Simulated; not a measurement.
# MoSe2/WSe2: short-period superlattices

How do the layer thicknesses change the gap of MoSe2/WSe2? The crystals are MoSe2 2H layers and WSe2 2H layers, on a common net of side 3.3 Å (+0.0 % and +0.0 % against typed lattice constants near PBE's). Layer spacings come from each crystal relaxed along the normal on that net, and the joins take the mean spacing. The stacks are then relaxed. The first steps treat the bulk crystals alone.

Main program and level: unnamed code; PBE+D3(BJ) DFT, plane waves, PAW files, in the first sound run; inputs show where later runs differ.

**Measured values to reproduce.**

For MoSe2, 2H (commercial single crystal, 300 K), “Raman Scattering with infrared excitation resonant with MoSe2 indirect band gap” (2022, arxiv:2208.02505) gives, by FTIR transmission, Tauc procedure: band gap (indirect gap from Tauc analysis of absorbance) 1.16 ± 0.02 eV [Tauc extrapolation of absorbance; indirect phonon-assisted edge, differs from the PL …].

## Step 1: Starting point

The structure is hexagonal, space group P6_3/mmc (No. 194). The conventional cell has a = 3.300 Å, b = 3.300 Å, c = 13.000 Å, α = 90.00°, β = 90.00°, γ = 120.00°. Nearest to Se lie 3 Mo at 2.53 Å. Mo has 6 Se at 2.53 Å nearest. Farther neighbours and most contacts between anions are not listed.

## Step 2: Relaxing along the normal, crystal MoSe2 2H layers

The crystal is held to the common net and relaxed along the normal.

Contents of input.yaml:

```yaml
crystal:
  lattice:
    - [3.3, 0.0, 0.0]
    - [-1.65, 2.8578838325, 0.0]
    - [0.0, 0.0, 13.0]
  atoms:
    - { symbol: Se, position: [0.3333333333, 0.6666666667, 0.0] }
    - { symbol: Mo, position: [0.0, 0.0, 0.1284615385] }
    - { symbol: Se, position: [0.3333333333, 0.6666666667, 0.2569230769] }
    - { symbol: Se, position: [0.0, 0.0, 0.5] }
    - { symbol: Mo, position: [0.3333333333, 0.6666666667, 0.6284615385] }
    - { symbol: Se, position: [0.0, 0.0, 0.7569230769] }
kpoints:
  mp_grid: { grid: [8, 8, 2] }
scf:
  occupations: { method: fixed }
  max_iter: 120
hamiltonian:
  xc: pbe
  dispersion: d3bj
output: {}
relax:
  f_tol: 0.01
  max_steps: 40
  cell: { fix: [a, b, angles] }
```

The run is started by

```sh
$ dft run input.yaml --threads 8 --pin off --max-ram 20480MiB --backend cpu --events-out ev --progress --plain --runs-dir out
```

Numbers of over 12 decimals in the logs are rounded to 6 here.

Output:

```text
Engine: dft, aarch64-unknown-linux-gnu
Pseudopotentials: kind: paw
Pseudopotential: Se, paw, valence charge 16, recommended cutoff 420 eV (normal), Se.paw
Pseudopotential: Mo, paw, valence charge 14, recommended cutoff 420 eV (normal), Mo.paw
Functional definition: PBE
  parameter kappa = 0.804
  parameter beta = 0.066725
  exchange = pbe_x(kappa = kappa, mu = beta*pi^2/3)
  correlation = pbe_c(beta = beta)
Crystal: 6 atoms, lattice volume = 122.603 Å³
Basis set: ecut = 420 eV, 2443 PW (Γ), exchange–correlation on 48×48×180 points (8 copies of the dense FFT grid, shifted against one another)
Bands: 56, of which v1, the nominal top of the filled ones, is band 46 counted from 1 (45 counted from 0)
Symmetry: 24 space group operations
Space group: P63/mmc (ITA 194), of the structure as read, at distance tolerance 5.0e-5 Å
k-points: 20 of 128
Non-local potential: Se, projectors of the file, l = 0: 2, l = 1: 2, l = 2: 3, l = 3: 1
Non-local potential: Mo, projectors of the file, l = 0: 3, l = 1: 2, l = 2: 2, l = 3: 1
PAW form: soft (Blöchl's): semilocal exchange-correlation on the pseudo side does not see the compensation charge
PAW one-centre angular grid: Se, 590 points (default); XC on 64 Gauss nodes
PAW one-centre angular grid: Mo, 590 points (default); XC on 64 Gauss nodes
Initial density: superposition of atomic densities (neutral atoms: chi_scale 0, normalization atom), corrected by the library's trained network
Initial wavefunctions: pseudopotential atomic-orbital guess
Functional: x = pbe(κ = 0.804, μ = 0.219515), c = pbe(β = 0.066725)
SCF iter   1: F=—  HF=-31795.140598 eV  |F-HF|=—  |Δ(HF+E_count)|=         —  Δρ=4.89e-3  dr2=1.21e-2  ethr=1.77e-3  ⟨swp⟩=4.9  Hψ=3348  notcnv=0  defer=129
preconditioner: auto → Resta (q_TF=auto, 2.601 Å⁻¹)  ε∞=6.5  [insulator: Δε(μ)=0.944 eV  Ē_g=8.558 eV  n_scr=40 (ndim 8)  ℏωp=20.1 eV  f_vac=0.044  ε∞_Penn≈6.5]
SCF iter   2: F=—  HF=-31795.149578 eV  |F-HF|=—  |Δ(HF+E_count)|=   8.98e-3  Δρ=2.80e-3  dr2=3.16e-3  ethr=1.31e-5  ⟨swp⟩=2.0  Hψ=1682  notcnv=0  defer=158
SCF iter   3: F=—  HF=-31795.152517 eV  |F-HF|=—  |Δ(HF+E_count)|=   2.94e-3  Δρ=1.44e-3  dr2=1.00e-3  ethr=3.43e-6  ⟨swp⟩=2.0  Hψ=1429  notcnv=0  defer=118
automatic band count: iteration 3 solves 54 bands in place of 56: the levels show a gap, and the empty bands left out lie too high to hold charge; the band table lists the bands solved (type scf.n_extra_bands for more)
SCF iter   4: F=—  HF=-31795.153600 eV  |F-HF|=—  |Δ(HF+E_count)|=   1.08e-3  Δρ=9.48e-5  dr2=7.13e-6  ethr=1.09e-6  ⟨swp⟩=2.0  Hψ=1466  notcnv=0  defer=118
SCF iter   5: F=—  HF=-31795.153542 eV  |F-HF|=—  |Δ(HF+E_count)|=   5.83e-5  Δρ=3.92e-5  dr2=1.86e-6  ethr=7.75e-9  ⟨swp⟩=2.0  Hψ=1964  notcnv=0
SCF iter   6: F=—  HF=-31795.153543 eV  |F-HF|=—  |Δ(HF+E_count)|=   1.04e-6  Δρ=1.17e-5  dr2=2.79e-7  ethr=2.02e-9  ⟨swp⟩=2.0  Hψ=1960  notcnv=0
SCF iter   7: F=-31795.153543 eV  HF=-31795.153543 eV  |F-HF|=1.67e-8  |Δ(HF+E_count)|=   1.24e-7  Δρ=4.70e-6  dr2=4.93e-8  ethr=1.09e-10  ⟨swp⟩=4.0  Hψ=3719  notcnv=0
SCF 1 converged in 7 iterations: F = -31795.153543 eV  dr2 = 4.93e-8
  greatest PAW one-centre occupation: 1.000 electrons in one spin orbital (limit 2), on the Se atom at site 5 (counted from 0), in its partial waves of l = 2
relax step   1: F+E_penalty+E_count = -31795.15354336 eV  Δ(F+E_penalty+E_count) = +0.000e0 eV  max|allowed force component| = 4.818e-3 eV/Å  Δτ_max = 0.0000 Å  P = -1.565 GPa  Ω = 122.603 Å³  fix = [a, b, alpha, beta, gamma]  reactions: a -1.720, b -1.720 GPa  (7 SCF iters, dr2 threshold 1.00e-7 eV, accepted)
Crystal: 6 atoms, lattice volume = 118.191 Å³
Basis set: ecut = 420 eV, 2345 PW (Γ), exchange–correlation on 48×48×180 points (8 copies of the dense FFT grid, shifted against one another)
Initial density: handed on by an earlier stage of this run
Initial wavefunctions: those handed on with the density
iter 1 solved again at ethr=2.65e-5 eV; its pass at ethr=3.10e-3 eV (dr2=2.44e-2 eV) is discarded
SCF iter   1: F=—  HF=-31795.167467 eV  |F-HF|=—  |Δ(HF+E_count)|=         —  Δρ=4.79e-3  dr2=2.46e-2  ethr=2.65e-5  ⟨swp⟩=1.4  Hψ=4967  notcnv=0  defer=93
automatic band count: iteration 1 solves 54 bands in place of 56: the levels show a gap, and the empty bands left out lie too high to hold charge; the band table lists the bands solved (type scf.n_extra_bands for more)
preconditioner: auto → Resta (q_TF=auto, 2.617 Å⁻¹)  ε∞=7.9  [insulator: Δε(μ)=0.737 eV  Ē_g=7.786 eV  n_scr=40 (ndim 8)  ℏωp=20.5 eV  f_vac=0.023  ε∞_Penn≈7.9]
SCF iter   2: F=—  HF=-31795.162484 eV  |F-HF|=—  |Δ(HF+E_count)|=   4.98e-3  Δρ=2.61e-3  dr2=7.47e-3  ethr=2.65e-5  ⟨swp⟩=2.5  Hψ=1404  notcnv=0  defer=118
SCF iter   3: F=—  HF=-31795.161207 eV  |F-HF|=—  |Δ(HF+E_count)|=   1.28e-3  Δρ=5.38e-4  dr2=5.60e-4  ethr=8.12e-6  ⟨swp⟩=3.4  Hψ=1859  notcnv=0  defer=118
SCF iter   4: F=—  HF=-31795.161263 eV  |F-HF|=—  |Δ(HF+E_count)|=   5.59e-5  Δρ=4.05e-4  dr2=3.70e-4  ethr=6.08e-7  ⟨swp⟩=2.0  Hψ=1943  notcnv=0  defer=104
SCF iter   5: F=—  HF=-31795.161252 eV  |F-HF|=—  |Δ(HF+E_count)|=   1.11e-5  Δρ=9.96e-5  dr2=2.92e-5  ethr=4.02e-7  ⟨swp⟩=2.0  Hψ=1226  notcnv=0  defer=79
SCF iter   6: F=—  HF=-31795.161253 eV  |F-HF|=—  |Δ(HF+E_count)|=   1.47e-6  Δρ=5.50e-5  dr2=6.75e-6  ethr=3.17e-8  ⟨swp⟩=2.0  Hψ=1903  notcnv=0  defer=83
SCF iter   7: F=-31795.161261 eV  HF=-31795.161260 eV  |F-HF|=4.70e-7  |Δ(HF+E_count)|=   6.89e-6  Δρ=1.34e-5  dr2=2.55e-7  ethr=6.52e-10  ⟨swp⟩=3.1  Hψ=4344  notcnv=0
SCF 2 converged in 7 iterations: F = -31795.161261 eV  dr2 = 2.55e-7
relax step   2: F+E_penalty+E_count = -31795.16126051 eV  Δ(F+E_penalty+E_count) = -7.717e-3 eV  max|allowed force component| = 5.894e-2 eV/Å  Δτ_max = 0.0587 Å  P = -0.845 GPa  Ω = 118.191 Å³  energy of the carried Pulay correction = +6.188e-4 eV  fix = [a, b, alpha, beta, gamma]  reactions: a -1.504, b -1.504 GPa  (7 SCF iters, dr2 threshold 6.00e-7 eV, accepted)
Crystal: 6 atoms, lattice volume = 119.952 Å³
Basis set: ecut = 420 eV, 2347 PW (Γ), exchange–correlation on 48×48×180 points (8 copies of the dense FFT grid, shifted against one another)
iter 1 solved again at ethr=9.06e-6 eV; its pass at ethr=3.10e-3 eV (dr2=8.33e-3 eV) is discarded
SCF iter   1: F=—  HF=-31795.164502 eV  |F-HF|=—  |Δ(HF+E_count)|=         —  Δρ=2.71e-3  dr2=7.73e-3  ethr=9.06e-6  ⟨swp⟩=2.0  Hψ=4564  notcnv=0  defer=118
automatic band count: iteration 1 solves 54 bands in place of 56: the levels show a gap, and the empty bands left out lie too high to hold charge; the band table lists the bands solved (type scf.n_extra_bands for more)
preconditioner: auto → Resta (q_TF=auto, 2.610 Å⁻¹)  ε∞=7.8  [insulator: Δε(μ)=0.843 eV  Ē_g=7.793 eV  n_scr=40 (ndim 8)  ℏωp=20.3 eV  f_vac=0.037  ε∞_Penn≈7.8]
SCF iter   2: F=—  HF=-31795.162809 eV  |F-HF|=—  |Δ(HF+E_count)|=   1.69e-3  Δρ=1.44e-3  dr2=2.47e-3  ethr=8.40e-6  ⟨swp⟩=2.3  Hψ=1272  notcnv=0  defer=118
SCF iter   3: F=—  HF=-31795.162442 eV  |F-HF|=—  |Δ(HF+E_count)|=   3.67e-4  Δρ=4.41e-4  dr2=4.40e-4  ethr=2.68e-6  ⟨swp⟩=2.2  Hψ=1807  notcnv=0  defer=118
SCF iter   4: F=—  HF=-31795.162404 eV  |F-HF|=—  |Δ(HF+E_count)|=   3.82e-5  Δρ=2.12e-4  dr2=8.65e-5  ethr=4.79e-7  ⟨swp⟩=2.0  Hψ=1223  notcnv=0  defer=55
SCF iter   5: F=—  HF=-31795.162417 eV  |F-HF|=—  |Δ(HF+E_count)|=   1.27e-5  Δρ=6.30e-5  dr2=1.29e-5  ethr=9.40e-8  ⟨swp⟩=2.0  Hψ=1881  notcnv=0  defer=59
SCF iter   6: F=—  HF=-31795.162417 eV  |F-HF|=—  |Δ(HF+E_count)|=   3.45e-7  Δρ=3.16e-5  dr2=3.22e-6  ethr=1.40e-8  ⟨swp⟩=2.0  Hψ=1911  notcnv=0  defer=54
SCF iter   7: F=-31795.162419 eV  HF=-31795.162419 eV  |F-HF|=2.40e-10  |Δ(HF+E_count)|=   1.62e-6  Δρ=1.28e-5  dr2=2.52e-7  ethr=6.04e-10  ⟨swp⟩=3.0  Hψ=3907  notcnv=0
SCF 3 converged in 7 iterations: F = -31795.162419 eV  dr2 = 2.52e-7
  greatest PAW one-centre occupation: 1.000 electrons in one spin orbital (limit 2), on the Se atom at site 3 (counted from 0), in its partial waves of l = 2
relax step   3: F+E_penalty+E_count = -31795.16241884 eV  Δ(F+E_penalty+E_count) = -1.158e-3 eV  max|allowed force component| = 1.671e-1 eV/Å  Δτ_max = 0.0354 Å  P = -0.294 GPa  Ω = 119.952 Å³  energy of the carried Pulay correction = +3.693e-4 eV  fix = [a, b, alpha, beta, gamma]  reactions: a -1.040, b -1.040 GPa  (7 SCF iters, dr2 threshold 5.56e-7 eV, accepted)
[...]
relax step   4: F+E_penalty+E_count = -31795.16570841 eV  Δ(F+E_penalty+E_count) = -3.290e-3 eV  max|allowed force component| = 2.658e-3 eV/Å  Δτ_max = 0.0123 Å  P = -1.024 GPa  Ω = 119.769 Å³  energy of the carried Pulay correction = +3.951e-4 eV  fix = [a, b, alpha, beta, gamma]  reactions: a -1.516, b -1.516 GPa  (6 SCF iters, dr2 threshold 6.00e-7 eV, accepted)
Initial wavefunctions: pseudopotential atomic-orbital guess (no wavefunctions were taken with the density)
iter 1 solved again at ethr=7.90e-8 eV; its pass at ethr=3.10e-3 eV (dr2=7.27e-5 eV) is discarded
SCF iter   1: F=—  HF=-31795.165318 eV  |F-HF|=—  |Δ(HF+E_count)|=         —  Δρ=4.08e-5  dr2=4.34e-7  ethr=7.90e-8  ⟨swp⟩=3.8  Hψ=6208  notcnv=0  defer=158
preconditioner: auto → Resta (q_TF=auto, 2.611 Å⁻¹)  ε∞=6.6  [insulator: Δε(μ)=0.820 eV  Ē_g=8.586 eV  n_scr=40 (ndim 8)  ℏωp=20.4 eV  f_vac=0.031  ε∞_Penn≈6.6]
SCF iter   2: F=—  HF=-31795.165312 eV  |F-HF|=—  |Δ(HF+E_count)|=   5.42e-6  Δρ=2.16e-5  dr2=1.37e-7  ethr=4.72e-10  ⟨swp⟩=2.0  Hψ=1959  notcnv=0  defer=80
SCF iter   3: F=—  HF=-31795.165312 eV  |F-HF|=—  |Δ(HF+E_count)|=   1.09e-7  Δρ=4.81e-6  dr2=2.98e-8  ethr=1.49e-10  ⟨swp⟩=2.0  Hψ=1989  notcnv=0  defer=80
SCF iter   4: F=—  HF=-31795.165312 eV  |F-HF|=—  |Δ(HF+E_count)|=   1.86e-8  Δρ=1.99e-6  dr2=7.58e-9  ethr=3.24e-11  ⟨swp⟩=2.0  Hψ=1380  notcnv=0  defer=80
SCF iter   5: F=—  HF=-31795.165312 eV  |F-HF|=—  |Δ(HF+E_count)|=   3.78e-9  Δρ=1.21e-6  dr2=3.95e-9  ethr=8.24e-12  ⟨swp⟩=2.0  Hψ=1466  notcnv=0  defer=80
SCF iter   6: F=—  HF=-31795.165312 eV  |F-HF|=—  |Δ(HF+E_count)|=  5.09e-10  Δρ=3.37e-7  dr2=2.61e-10  ethr=4.29e-12  ⟨swp⟩=2.2  Hψ=1586  notcnv=0  defer=80
SCF iter   7: F=-31795.165312 eV  HF=-31795.165312 eV  |F-HF|=1.09e-11  |Δ(HF+E_count)|=  1.96e-10  Δρ=6.55e-8  dr2=1.01e-11  ethr=1.00e-12  ⟨swp⟩=4.1  Hψ=3776  notcnv=0
SCF 5 converged in 7 iterations: F = -31795.165312 eV  dr2 = 1.01e-11
relax step   5: F+E_penalty+E_count = -31795.16531247 eV  Δ(F+E_penalty+E_count) = +3.959e-4 eV  max|allowed force component| = 2.634e-3 eV/Å  Δτ_max = 0.0000 Å  P = -1.023 GPa  Ω = 119.769 Å³  fix = [a, b, alpha, beta, gamma]  reactions: a -1.514, b -1.514 GPa  stress off target by 3.98e-2 GPa on what of the cell is left free  SCF on the basis re-selected at this cell (its energy is not comparable with the rows above)  (7 SCF iters)
basis re-selected at this cell: Δ(F+E_penalty+E_count) = +3.959e-4 eV, ΔP = +0.001 GPa vs the last step (what re-selecting the basis moved, of the pressure what is left beyond the Pulay correction that the steps carried, after the strain that the cell walked since its last selection, with what the two solves' SCF thresholds leave and, on support functions, any second-order correction that the steps lacked; it is no m [...]
SCF converged after 7 iterations
Free energy (F): -31795.165312 eV
Harris-Foulkes:  -31795.165312 eV  (|F-HF|=1.09e-11)
Internal energy: -31795.165312 eV  (E = F + TS)
E sigma→0 (E₀):  -31795.165312 eV
Fermi energy:    12.698231 eV
--- Per-component energies (eV) ---
  E_band       = -1610.274382
  E_kinetic    = 1359.483012
  E_local      = -11524.092070  (includes V_loc(G=0)·N_el)
  E_nonlocal   = -2095.696325
  E_hartree    = 5458.497928
  E_xc         = -786.068694
  E_vxc        = -853.886628  (∫ρ·V_xc dr)
  E_paw        = -14048.342301  (= ΣΔE_a)
  E_vpaw       = 586.924185  (= ΣTr[D̂ρ^β])
  E_aug_tail   = -0.002247  (compensation charges beyond the density's cutoff)
  E_ewald      = -10156.101876
  E_disp       = -2.842738  (pairwise vdW)
  E_smearing   = -0.000000  (= −TS)
  E_closure    = -0.000000  (closes the sum)
  Σ components = -31795.165312   (vs F -31795.165312, Δ=0.00e0)
--- Forces (eV/Å), atoms counted from 1 ---
  atom   1  Se    -0.00000000    -0.00000000     0.00263366
  atom   2  Mo     0.00000000    -0.00000000     0.00000000
  atom   3  Se    -0.00000000    -0.00000000    -0.00263366
  atom   4  Se     0.00000000     0.00000000     0.00263366
  atom   5  Mo    -0.00000000     0.00000000    -0.00000000
  atom   6  Se     0.00000000     0.00000000    -0.00263366
  max |Σ_I F_I| component: 2.31e-18 eV/Å
--- Stress (GPa, compression-positive) ---
       -1.514372      -0.000000       0.000000
        0.000000      -1.514372      -0.000000
        0.000000      -0.000000      -0.039759
  P = ⅓ Tr σ = -1.0228 GPa (-10.228 kbar)
--- Relaxed structure (4 steps of the walk, 4 accepted, 1 SCFs on fresh bases) ---
  F+E_penalty+E_count = -31795.16531247 eV   max|allowed force component| = 2.634e-3 eV/Å   (the final SCF, on the basis selected at the relaxed cell)
  cell:  # Å, volume = 119.7689 Å³
    - [3.300000, 0, 0]
    - [-1.650000, 2.857884, 0]
    - [0, 0, 12.699464]
  atoms:
    - { symbol: Se, position: [0.333333, 0.666667, -0.00273412] }
    - { symbol: Mo, position: [9.251858539620026e-18, -5.0885221963063406e-17, 0.128462] }
    - { symbol: Se, position: [0.333333, 0.666667, 0.259657] }
    - { symbol: Se, position: [9.136792974346257e-18, -5.1115353093610945e-17, 0.497266] }
    - { symbol: Mo, position: [0.333333, 0.666667, 0.628462] }
    - { symbol: Se, position: [9.366924104893817e-18, -5.0655090832515823e-17, 0.759657] }
```

Elapsed: 8.7 s, on 8 threads of Arm Neoverse N1, shared host; peak memory 0.67 GiB; 60 s of CPU time.

The steps of the relaxation:

```csv
step,energy less that of the first step (eV),largest force component (eV/Å),pressure (GPa),volume (Å³)
1,0.0000,0.0048,-1.56,122.60
2,-0.0077,0.0589,-0.85,118.19
3,-0.0089,0.1671,-0.29,119.95
4,-0.0122,0.0027,-1.02,119.77
5*,-0.0118,0.0026,-1.02,119.77
```

Relaxation steps marked * repeat the geometry before them on a plane-wave basis chosen anew for their cell, so energy and pressure can jump there.

The run keeps the 24 symmetry operations that it works with, so distortions that break them were not tested.

```csv
"conventional cell, symmetrised",before,after,change
a (Å),3.300,3.300,+0.0 %
b (Å),3.300,3.300,+0.0 %
c (Å),13.000,12.699,-2.3 %
volume (Å³/atom),20.43,19.96,-2.3 %
```

The atoms that moved most (Å, as changes of fractional coordinates times the final cell):

```csv
atom,dx,dy,dz,length
Se3,0.000,0.000,0.035,0.035
Se6,0.000,0.000,0.035,0.035
Se1,0.000,0.000,-0.035,0.035
Se4,0.000,0.000,-0.035,0.035
```

Final coordinates:

```xyz
6
Lattice="3.3000 0.0000 0.0000 -1.6500 2.8579 0.0000 0.0000 0.0000 12.6995" Properties=species:S:1:pos:R:3 pbc="T T T"
Se    0.0000    1.9053   -0.0347
Mo    0.0000    0.0000    1.6314
Se    0.0000    1.9053    3.2975
Se    0.0000    0.0000    6.3150
Mo    0.0000    1.9053    7.9811
Se    0.0000    0.0000    9.6472
```

Numbers from this step:

```
free energy  : -31795.1653 eV
Fermi energy : 12.70 eV
pressure     : -1.023 GPa
```

The relaxation ends with a largest force component of 0.0026 eV/Å.

## Step 3: Band edges, crystal MoSe2 2H layers

This step: PBE DFT, plane waves, PAW files.

The band edges of this cell are searched, off the mesh as well.

Contents of input.yaml:

```yaml
crystal:
  lattice:
    - [3.3, 0.0, 0.0]
    - [-1.65, 2.8578838325, 0.0]
    - [0.0, 0.0, 12.6994642873]
  atoms:
    - { symbol: Se, position: [0.3333333333, 0.6666666667, -0.0027341202] }
    - { symbol: Mo, position: [0.0, 0.0, 0.1284615385] }
    - { symbol: Se, position: [0.3333333333, 0.6666666667, 0.2596571972] }
    - { symbol: Se, position: [0.0, 0.0, 0.4972658798] }
    - { symbol: Mo, position: [0.3333333333, 0.6666666667, 0.6284615385] }
    - { symbol: Se, position: [0.0, 0.0, 0.7596571972] }
kpoints:
  mp_grid: { grid: [8, 8, 2] }
  band_path: { path: [VBM, CBM], npoints: 24 }
scf:
  occupations: { method: fixed }
  max_iter: 120
hamiltonian:
  xc: pbe
output:
  eigenvalues: true
checkpoint:
  write: MoSe2.run
  compress: false
  write_wavefunctions: false
```

Output:

```text
[...]
Crystal: 6 atoms, lattice volume = 119.769 Å³
Basis set: ecut = 420 eV, 2347 PW (Γ)
Bands: 56, of which v1, the nominal top of the filled ones, is band 46 counted from 1 (45 counted from 0)
Symmetry: 24 space group operations
[...]
k-points: 20 of 128
[...]
SCF iter   1: F=—  HF=-31792.310370 eV  |F-HF|=—  |Δ(HF+E_count)|=         —  Δρ=5.05e-3  dr2=1.74e-2  ethr=1.77e-3  ⟨swp⟩=4.8  Hψ=3401  notcnv=0  defer=125
[...]
SCF iter   7: F=-31792.322562 eV  HF=-31792.322562 eV  |F-HF|=1.91e-8  |Δ(HF+E_count)|=   1.38e-7  Δρ=3.99e-6  dr2=2.13e-8  ethr=1.09e-10  ⟨swp⟩=8.5  Hψ=3281  notcnv=0
SCF 1 converged in 7 iterations: F = -31792.322562 eV  dr2 = 2.13e-8
[...]
NSCF: frozen V_eff on 28 k-points
[...]
SCF converged after 7 iterations
Free energy (F): -31792.322562 eV
[...]
Internal energy: -31792.322562 eV  (E = F + TS)
E sigma→0 (E₀):  -31792.322562 eV
Fermi energy:    12.698199 eV
[...]
--- Band table (eV; the first three rows and the last of 20) ---
  k-point 0: bands = [... 42 lower, 11.1193, 11.5493, 12.0412, 12.6982, 15.0539, 15.0539, 15.1407, 15.1407, ... 6 higher]
  k-point 1: bands = [... 42 lower, 11.0875, 11.0875, 12.5458, 12.5458, 15.0713, 15.0713, 15.0713, 15.0713, ... 6 higher]
  k-point 2: bands = [... 42 lower, 11.0811, 11.5828, 12.0803, 12.2838, 14.5729, 14.6587, 14.8432, 14.8741, ... 6 higher]
  k-point 19: bands = [... 42 lower, 10.1716, 10.1716, 12.1094, 12.1094, 13.8807, 13.8807, 14.8182, 14.8182, ... 6 higher]
```

The job ended after 8.3 s (8 threads; peak memory 0.62 GiB).

Numbers from this step:

```yaml
free_energy: -31792.3226 eV
gap_on_the_k_mesh: 0.8198 eV
gap_on_path: 0.7221 eV, by band count; negative where bands overlap
edge_places_on_path: 0, 0.6991 1/A along the path
```

The electronic bands at the labelled points (eV, zero at the Fermi level (highest filled level under fixed occupations); v1 is the highest filled band, c1 the lowest empty one):

```csv
point,v4,v3,v2,v1,c1,c2,c3,c4
VBM,-1.58,-1.15,-0.66,0.00,2.36,2.36,2.44,2.44
halfway,-1.51,-1.12,-0.68,-0.64,1.53,1.75,2.04,2.10
CBM,-1.58,-1.54,-1.19,-1.14,0.72,1.63,1.63,1.66
```

The searched edges give 0.722 eV, under the 0.820 eV of the mesh, which misses an edge.

(Part 1 of 5 ends here.)

[Logs are printed without paths, hosts, clocks, repeated set-up lines and the standing remarks that a program may print on its own settings, such as how far it seeks lower states.]

[Hosts, paths, dates, database ids (printed as entryN), source tags and the programs' standing remarks are cut or masked in the printed files.]
